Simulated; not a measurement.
# SiC (Moissanite 3C) under biaxial strain, [001] free

How do the gap, the valleys and the masses of SiC (Moissanite 3C) change in a film strained to its substrate, grown along [001]? The cell was relaxed beforehand at this level; its volume lies 0.1 % under that of the starting entry.

Method: DFT r2SCAN, scalar-relativistic, plane waves, PAW; PAW set soft_1.

## (1) Set-up

It takes space group F-43m (No. 216, cubic). Conventional cell: a = 4.357 Å, b = 4.357 Å, c = 4.357 Å, α = 90.00°, β = 90.00°, γ = 90.00°. Nearest to Si lie 4 C at 1.89 Å. Nearest to C lie 4 Si at 1.89 Å. Farther neighbours are not listed.

As a file:

```cif
data_structure
_symmetry_space_group_name_H-M 'P 1'
_symmetry_Int_Tables_number 1
_cell_length_a 3.0806
_cell_length_b 3.0806
_cell_length_c 3.0806
_cell_angle_alpha 60.000
_cell_angle_beta 60.000
_cell_angle_gamma 60.000
_cell_volume 20.67
loop_
_atom_site_label
_atom_site_type_symbol
_atom_site_fract_x
_atom_site_fract_y
_atom_site_fract_z
_atom_site_occupancy
Si1 Si 0.00000 0.00000 0.00000 1
C2 C 0.75000 0.75000 0.75000 1
```

## (2) Tight relaxation

The runs that follow take small differences, which need a base closer to rest than an ordinary relaxation gives.

The input, input.yaml:

```yaml
crystal:
  lattice:
    - [0.0, 2.1783313211, 2.1783313211]
    - [2.1783313211, 0.0, 2.1783313211]
    - [2.1783313211, 2.1783313211, 0.0]
  atoms:
    - { symbol: Si, position: [0.0, 0.0, 0.0] }
    - { symbol: C, position: [0.75, 0.75, 0.75] }
kpoints:
  mp_grid: { grid: [8, 8, 8] }
hamiltonian:
  xc: r2scan
  pseudopotentials: { kind: paw, paw: { folder: soft_1 } }
scf:
  occupations: { method: fixed }
output:
  forces: true
  stress: true
  eigenvalues: true
relax:
  adjacent_minimum: "off"
  f_tol: 0.001
  max_steps: 60
  cell: { stress_tol: 0.01 }
```

The run is started by

```bash
> dft run input.yaml --threads 4 --pin off --max-ram 9216MiB --backend cpu --events-out ev --progress --plain --runs-dir out
```

Numbers of over 12 decimals in the logs are rounded to 6 here.

Output:

```text
Engine: dft, x86_64-unknown-linux-gnu
Pseudopotentials: kind: paw
Pseudopotential: Si, paw, valence charge 4, recommended cutoff 500 eV (meta_gga), soft_1/Si.paw
Pseudopotential: C, paw, valence charge 4, recommended cutoff 500 eV (meta_gga), soft_1/C.paw
Functional definition: r2SCAN
  parameter k0 = 0.174
  parameter k1 = 0.065
  parameter a1 = 4.9479
[...]
--- Relaxed structure (1 steps of the walk, 1 accepted, 1 SCFs on fresh bases) ---
  F+E_penalty+E_count = -891.32933789 eV   max|allowed force component| = 3.423e-16 eV/Å   (the final SCF, on the basis selected at the relaxed cell)
  cell:  # Å, volume = 20.6729 Å³
    - [0.0, 2.1783313211, 2.1783313211]
    - [2.1783313211, 0.0, 2.1783313211]
    - [2.1783313211, 2.1783313211, 0.0]
  atoms:
    - { symbol: Si, position: [0.0, 0.0, 0.0] }
    - { symbol: C, position: [0.75, 0.75, 0.75] }
[key lines of the parts left out:]
SCF converged after 4 iterations
Free energy (F): -891.329338 eV
Fermi energy:    9.376792 eV
P = ⅓ Tr σ = -0.0030 GPa (-0.030 kbar)
```

It took 0.81 s on 4 threads of Intel Xeon Platinum 8559C (Emerald Rapids), shared host; peak memory 0.38 GiB; 2.5 s of CPU time.

Little changed from the start: no atom moved by 0.005 Å and no cell edge by 0.1 %.

Numbers from this step:

```
free energy                         : -891.3293 eV
pressure                            : -0.003011 GPa
energy per atom                     : -445.6647 eV
volume per atom                     : 10.34 Å³/atom
VBM k                               : 0, 0, 0
CBM k                               : 0, -0.5, -0.5
gap on the ground-state mesh        : 1.711 eV
direct gap on the ground-state mesh : 5.051 eV
```

## (3) Cell, strain +0 %

A single point: the atoms stay put, and the electrons are solved self-consistently.

The unstrained member of the series.

input.yaml, the sections that differ from step 2:

```yaml
scf:
  occupations: { method: gaussian, width: 0.02 }
# crystal, kpoints, hamiltonian, output: as in step 2
# relax: removed
```

Output:

```text
[...]
Crystal: 2 atoms, lattice volume = 20.673 Å³
Basis set: ecut = 500 eV, 531 PW (Γ), exchange–correlation on 96×96×96 points (64 copies of the dense FFT grid, shifted against one another)
Bands: 8, of which v1, the nominal top of the filled ones, is band 4 counted from 1 (3 counted from 0)
Symmetry: 24 space group operations
[...]
k-points: 29 of 512 (time reversal used)
[...]
Free energy (F): -891.329338 eV
[...]
Internal energy: -891.329338 eV  (E = F + TS)
E sigma→0 (E₀):  -891.329338 eV
Fermi energy:    10.232056 eV
[...]
--- Stress (GPa, compression-positive) ---
       -0.003153       0.000000      -0.000000
        0.000000      -0.003153       0.000000
       -0.000000       0.000000      -0.003153
  P = ⅓ Tr σ = -0.0032 GPa (-0.032 kbar)
--- Band table (eV; the first three rows and the last of 29) ---
[...]
[key lines of the parts left out:]
SCF converged after 7 iterations
```

The job ended after 1.5 s (4 threads; peak memory 0.37 GiB; 2.4 s of CPU time).

The pressure is 0.00 GPa.

The run ends at a pressure of 0.00 GPa.

## (4) Band edges, strain +0 %

Central differences along 13 directions give the curvature at each extremum. Two step lengths are used, which the caption names.

input.yaml, the sections that differ from step 3:

```yaml
scf:
  occupations: { method: gaussian, width: 0.01 }
  n_extra_bands: 8
output:
  eigenvalues: true
  eigenstates:
    kpoints:
      - [0.0, -0.5, -0.5]
      - [0.0, -0.497226462, -0.497226462]
      - [0.002773538, -0.5, -0.497226462]
      - [0.002773538, -0.497226462, -0.5]
      - [0.001961187, -0.498038813, -0.496077626]
      - [-0.001961187, -0.498038813, -0.5]
      - [0.001961187, -0.496077626, -0.498038813]
      - [-0.001961187, -0.5, -0.498038813]
      [... 98 more points cut here ...]
checkpoint:
  read: start.run
  write: ck
  compress: false
  write_wavefunctions: false
  write_every: 100000
# crystal, kpoints, hamiltonian: as in step 3
```

Output:

```text
[...]
Crystal: 2 atoms, lattice volume = 20.673 Å³
Basis set: ecut = 500 eV, 531 PW (Γ), exchange–correlation on 96×96×96 points (64 copies of the dense FFT grid, shifted against one another)
Bands: 12, of which v1, the nominal top of the filled ones, is band 4 counted from 1 (3 counted from 0)
Symmetry: 24 space group operations
[...]
k-points: 29 of 512 (time reversal used)
[...]
Fermi energy:    10.232065 eV
[...]
--- Band table (eV; the first three rows and the last of 29) ---
  k-point 0: bands = [-6.8163, 9.3768, 9.3768, 9.3768, 16.1743, 17.2273, 17.2273, 17.2273, ... 4 higher]
  k-point 1: bands = [-6.5007, 7.8299, 9.1663, 9.1663, 16.4121, 17.5995, 17.5995, 17.8475, ... 4 higher]
  k-point 2: bands = [-5.5803, 4.9004, 8.7404, 8.7404, 15.9225, 17.8541, 17.8541, 19.5279, ... 4 higher]
  k-point 28: bands = [-1.5066, 2.1317, 4.1922, 4.5552, 15.0924, 19.4835, 19.6018, 19.8336, ... 4 higher]
[key lines of the parts left out:]
SCF converged after 2 iterations
Free energy (F): -891.329338 eV
```

Elapsed: 1.9 s, on 4 threads; peak memory 0.34 GiB; 3.6 s of CPU time.

Principal masses from central differences at 0.008 and 0.03 1/Å; none where several bands meet, where no mass tensor could be fitted or where the gap at the point is too small for a parabola. Band extrema:

```csv
band,point,k1,k2,k3,valleys in the zone,degeneracy,E - E_VBM (eV),direct gap there (eV),m1 (m_e),m2 (m_e),m3 (m_e),DOS mass of one valley (m_e),conductivity mass (m_e),non-parabolicity (1/eV)
conduction,X,0,-0.5,-0.5,3,1,1.71,5.051,0.226,0.226,0.641,0.32,0.288,-
valence,Γ,0,0,0,1,3,0,6.798,-,-,-,-,-,-
```

The gap is 1.710 eV. Spin–orbit coupling, left out, would remix the top valence bands.

## (5) Cell, strain -0.5 %

The strain in the plane is imposed. The free axis is adjusted in a few runs until its stress vanishes, with the ions relaxed where symmetry leaves them free; the last run is shown.

The cell differs from the one that the last finished run ended in (c 3.081 → 3.065 Å, γ 60.0 → 59.7°; other edges change by under 0.2 %).

input.yaml, the sections that differ from step 4:

```yaml
crystal:
  lattice:
    - [0.0, 2.1674396645, 2.1853504033]
    - [2.1674396645, 0.0, 2.1853504033]
    - [2.1674396645, 2.1674396645, 0.0]
  atoms:
    - { symbol: Si, position: [0.0, 0.0, 0.0] }
    - { symbol: C, position: [0.75, 0.75, 0.75] }
scf:
  occupations: { method: gaussian, width: 0.02 }
output:
  forces: true
  stress: true
  eigenvalues: true
# kpoints, hamiltonian: as in step 4
# checkpoint: removed
```

Output:

```text
[...]
Crystal: 2 atoms, lattice volume = 20.533 Å³
Basis set: ecut = 500 eV, 531 PW (Γ), exchange–correlation on 96×96×96 points (64 copies of the dense FFT grid, shifted against one another)
Bands: 8, of which v1, the nominal top of the filled ones, is band 4 counted from 1 (3 counted from 0)
Symmetry: 8 space group operations
[...]
k-points: 59 of 512 (time reversal used)
[...]
Free energy (F): -891.327849 eV
[...]
Internal energy: -891.327849 eV  (E = F + TS)
E sigma→0 (E₀):  -891.327849 eV
Fermi energy:    10.312666 eV
[...]
--- Stress (GPa, compression-positive) ---
        2.341436      -0.000000      -0.000000
       -0.000000       2.341436      -0.000000
       -0.000000      -0.000000      -0.000011
  P = ⅓ Tr σ = 1.5610 GPa (15.610 kbar)
--- Band table (eV; the first three rows and the last of 59) ---
[...]
[key lines of the parts left out:]
SCF converged after 7 iterations
```

Elapsed: 0.6 s, on 4 threads; peak memory 0.4 GiB; 1.9 s of CPU time.

With a free strain of +0.32 %, built into this cell, the stress on the free axis is gone.

## (6) Band edges, strain -0.5 %

input.yaml, the sections that differ from step 5:

```yaml
scf:
  occupations: { method: gaussian, width: 0.01 }
  n_extra_bands: 8
output:
  eigenvalues: true
  eigenstates:
    kpoints:
      - [0.0, 0.5, 0.5]
      - [0.0, 0.50275967, 0.50275967]
      - [0.00275967, 0.5, 0.50275967]
      - [0.002782475, 0.502782475, 0.5]
      - [0.001951381, 0.501951381, 0.503902763]
      - [-0.001951381, 0.501951381, 0.5]
      - [0.001967507, 0.503918888, 0.501951381]
      - [-0.001967507, 0.499983875, 0.501951381]
      [... 204 more points cut here ...]
checkpoint:
  read: start.run
  write: ck
  compress: false
  write_wavefunctions: false
  write_every: 100000
# crystal, kpoints, hamiltonian: as in step 5
```

Output:

```text
[...]
Crystal: 2 atoms, lattice volume = 20.533 Å³
Basis set: ecut = 500 eV, 531 PW (Γ), exchange–correlation on 96×96×96 points (64 copies of the dense FFT grid, shifted against one another)
Bands: 12, of which v1, the nominal top of the filled ones, is band 4 counted from 1 (3 counted from 0)
Symmetry: 8 space group operations
[...]
k-points: 59 of 512 (time reversal used)
[...]
Fermi energy:    10.312677 eV
[...]
--- Band table (eV; the first three rows and the last of 59) ---
  k-point 0: bands = [-6.7849, 9.4234, 9.4824, 9.4824, 16.3446, 17.3565, 17.3565, 17.3796, ... 4 higher]
  k-point 1: bands = [-6.4677, 7.9136, 9.2266, 9.2777, 16.5665, 17.7346, 17.7368, 18.0021, ... 4 higher]
  k-point 2: bands = [-5.5420, 4.9743, 8.7872, 8.8637, 16.0695, 17.9489, 18.0230, 19.6797, ... 4 higher]
  k-point 58: bands = [-1.7049, 1.3101, 6.1705, 6.1705, 11.2212, 14.4125, 24.6692, 24.6692, ... 4 higher]
[key lines of the parts left out:]
SCF converged after 2 iterations
Free energy (F): -891.327849 eV
```

Wall time 1.3 s (4 threads); peak memory 0.38 GiB.

Principal masses from central differences at 0.008 and 0.03 1/Å; none where several bands meet, where no mass tensor could be fitted or where the gap at the point is too small for a parabola; further search points (duplicates, points on the flank of a listed extremum, points without a mass tensor) are left out. Band extrema:

```csv
band,point,k1,k2,k3,valleys in the zone,degeneracy,E - E_VBM (eV),direct gap there (eV),m1 (m_e),m2 (m_e),m3 (m_e),DOS mass of one valley (m_e),conductivity mass (m_e),non-parabolicity (1/eV)
conduction,X,0,0.5,0.5,2,1,1.661,5.059,0.225,0.228,0.635,0.319,0.288,-
conduction,X,0.5,0.5,0,1,1,1.739,5.051,0.224,0.224,0.649,0.319,0.286,-
valence,Γ,0,0,0,1,2,0,6.862,-,-,-,-,-,-
```

The gap is 1.661 eV, -50 meV against the first member of the series.

## (7) Cell, strain +0.5 %

The cell differs from the one that the last finished run ended in (c 3.065 → 3.096 Å, α 60.1 → 59.9°, β 60.1 → 59.9°, γ 59.7 → 60.3°; other edges change by under 0.2 %).

input.yaml, the sections that differ from step 6:

```yaml
crystal:
  lattice:
    - [0.0, 2.1892229777, 2.1712033503]
    - [2.1892229777, 0.0, 2.1712033503]
    - [2.1892229777, 2.1892229777, 0.0]
  atoms:
    - { symbol: Si, position: [0.0, 0.0, 0.0] }
    - { symbol: C, position: [0.75, 0.75, 0.75] }
scf:
  occupations: { method: gaussian, width: 0.02 }
output:
  forces: true
  stress: true
  eigenvalues: true
# kpoints, hamiltonian: as in step 6
# checkpoint: removed
```

Output:

```text
[...]
Crystal: 2 atoms, lattice volume = 20.812 Å³
Basis set: ecut = 500 eV, 531 PW (Γ), exchange–correlation on 96×96×96 points (64 copies of the dense FFT grid, shifted against one another)
Bands: 8, of which v1, the nominal top of the filled ones, is band 4 counted from 1 (3 counted from 0)
Symmetry: 8 space group operations
[...]
k-points: 59 of 512 (time reversal used)
[...]
Free energy (F): -891.327870 eV
[...]
Internal energy: -891.327870 eV  (E = F + TS)
E sigma→0 (E₀):  -891.327870 eV
Fermi energy:    10.144141 eV
[...]
--- Stress (GPa, compression-positive) ---
       -2.267161       0.000000      -0.000000
        0.000000      -2.267161       0.000000
        0.000000       0.000000      -0.001203
  P = ⅓ Tr σ = -1.5118 GPa (-15.118 kbar)
--- Band table (eV; the first three rows and the last of 59) ---
[...]
[key lines of the parts left out:]
SCF converged after 7 iterations
```

It took 0.6 s on 4 threads; peak memory 0.38 GiB.

With a free strain of -0.33 %, built into this cell, the stress on the free axis is gone.

## (8) Band edges, strain +0.5 %

input.yaml, the sections that differ from step 7:

```yaml
scf:
  occupations: { method: gaussian, width: 0.01 }
  n_extra_bands: 8
output:
  eigenvalues: true
  eigenstates:
    kpoints:
      - [0.0, 0.5, 0.5]
      - [0.0, 0.502787405, 0.502787405]
      - [0.002787405, 0.5, 0.502787405]
      - [0.002764462, 0.502764462, 0.5]
      - [0.001970993, 0.501970993, 0.503941986]
      - [-0.001970993, 0.501970993, 0.5]
      - [0.00195477, 0.503925763, 0.501970993]
      - [-0.00195477, 0.500016223, 0.501970993]
      [... 151 more points cut here ...]
checkpoint:
  read: start.run
  write: ck
  compress: false
  write_wavefunctions: false
  write_every: 100000
# crystal, kpoints, hamiltonian: as in step 7
```

Output:

```text
[...]
Crystal: 2 atoms, lattice volume = 20.812 Å³
Basis set: ecut = 500 eV, 531 PW (Γ), exchange–correlation on 96×96×96 points (64 copies of the dense FFT grid, shifted against one another)
Bands: 12, of which v1, the nominal top of the filled ones, is band 4 counted from 1 (3 counted from 0)
Symmetry: 8 space group operations
[...]
k-points: 59 of 512 (time reversal used)
[...]
Fermi energy:    10.144149 eV
[...]
--- Band table (eV; the first three rows and the last of 59) ---
  k-point 0: bands = [-6.8466, 9.2741, 9.2741, 9.3315, 16.0066, 17.0780, 17.1022, 17.1022, ... 4 higher]
  k-point 1: bands = [-6.5327, 7.7478, 9.0578, 9.1084, 16.2589, 17.4599, 17.4660, 17.7042, ... 4 higher]
  k-point 2: bands = [-5.6174, 4.8287, 8.6201, 8.6949, 15.7723, 17.6887, 17.7630, 19.3816, ... 4 higher]
  k-point 58: bands = [-1.7436, 1.3252, 5.9041, 5.9041, 10.9568, 13.9916, 24.2843, 24.2843, ... 4 higher]
[key lines of the parts left out:]
SCF converged after 2 iterations
Free energy (F): -891.327870 eV
```

Run time: 1.1 s. Hardware: 4 threads; peak memory 0.38 GiB.

Principal masses from central differences at 0.008 and 0.03 1/Å; none where several bands meet, where no mass tensor could be fitted or where the gap at the point is too small for a parabola; none for the valence maximum, since another band lies close below it and the curvature changes within a few kT or between the two step lengths. Band extrema:

```csv
band,point,k1,k2,k3,valleys in the zone,degeneracy,E - E_VBM (eV),direct gap there (eV),m1 (m_e),m2 (m_e),m3 (m_e),DOS mass of one valley (m_e),conductivity mass (m_e),non-parabolicity (1/eV)
conduction,X,0,0.5,0.5,2,1,1.703,5.032,0.224,0.227,0.648,0.32,0.288,-
conduction,X,0.5,0.5,0,1,1,1.625,5.053,0.228,0.228,0.634,0.321,0.29,-
valence,Γ,0,0,0,1,1,0,6.675,-,-,-,-,-,-
```

The gap is 1.625 eV, -85 meV against the first member of the series.

## (9) Cell, strain -1 %

The cell differs from the one that the last finished run ended in (a 3.083 → 3.075 Å, b 3.083 → 3.075 Å, c 3.096 → 3.050 Å, α 59.9 → 60.3°, β 59.9 → 60.3°, γ 60.3 → 59.5°).

input.yaml, the sections that differ from step 8:

```yaml
crystal:
  lattice:
    - [0.0, 2.1565480079, 2.192301228]
    - [2.1565480079, 0.0, 2.192301228]
    - [2.1565480079, 2.1565480079, 0.0]
  atoms:
    - { symbol: Si, position: [0.0, 0.0, 0.0] }
    - { symbol: C, position: [0.75, 0.75, 0.75] }
scf:
  occupations: { method: gaussian, width: 0.02 }
output:
  forces: true
  stress: true
  eigenvalues: true
# kpoints, hamiltonian: as in step 8
# checkpoint: removed
```

Output:

```text
[...]
Crystal: 2 atoms, lattice volume = 20.391 Å³
Basis set: ecut = 500 eV, 531 PW (Γ), exchange–correlation on 96×96×96 points (64 copies of the dense FFT grid, shifted against one another)
Bands: 8, of which v1, the nominal top of the filled ones, is band 4 counted from 1 (3 counted from 0)
Symmetry: 8 space group operations
[...]
k-points: 59 of 512 (time reversal used)
[...]
Free energy (F): -891.323285 eV
[...]
Internal energy: -891.323285 eV  (E = F + TS)
E sigma→0 (E₀):  -891.323285 eV
Fermi energy:    10.395892 eV
[...]
--- Stress (GPa, compression-positive) ---
        4.768000      -0.000000       0.000000
       -0.000000       4.768000       0.000000
       -0.000000       0.000000       0.001629
  P = ⅓ Tr σ = 3.1792 GPa (31.792 kbar)
--- Band table (eV; the first three rows and the last of 59) ---
[...]
[key lines of the parts left out:]
SCF converged after 7 iterations
```

The job ended after 0.62 s (4 threads; peak memory 0.39 GiB).

With a free strain of +0.64 %, built into this cell, the stress on the free axis is gone.

[end of part 1 of 3]

[Launcher and loader lines and one remark on files are left out of these logs.]

[Logs are printed without paths, hosts, clocks, repeated set-up lines and the standing remarks that a program may print on its own settings, such as how far it seeks lower states.]

[Hosts, paths, dates, database ids (printed as entryN), source tags and the programs' standing remarks are cut or masked in the printed files.]
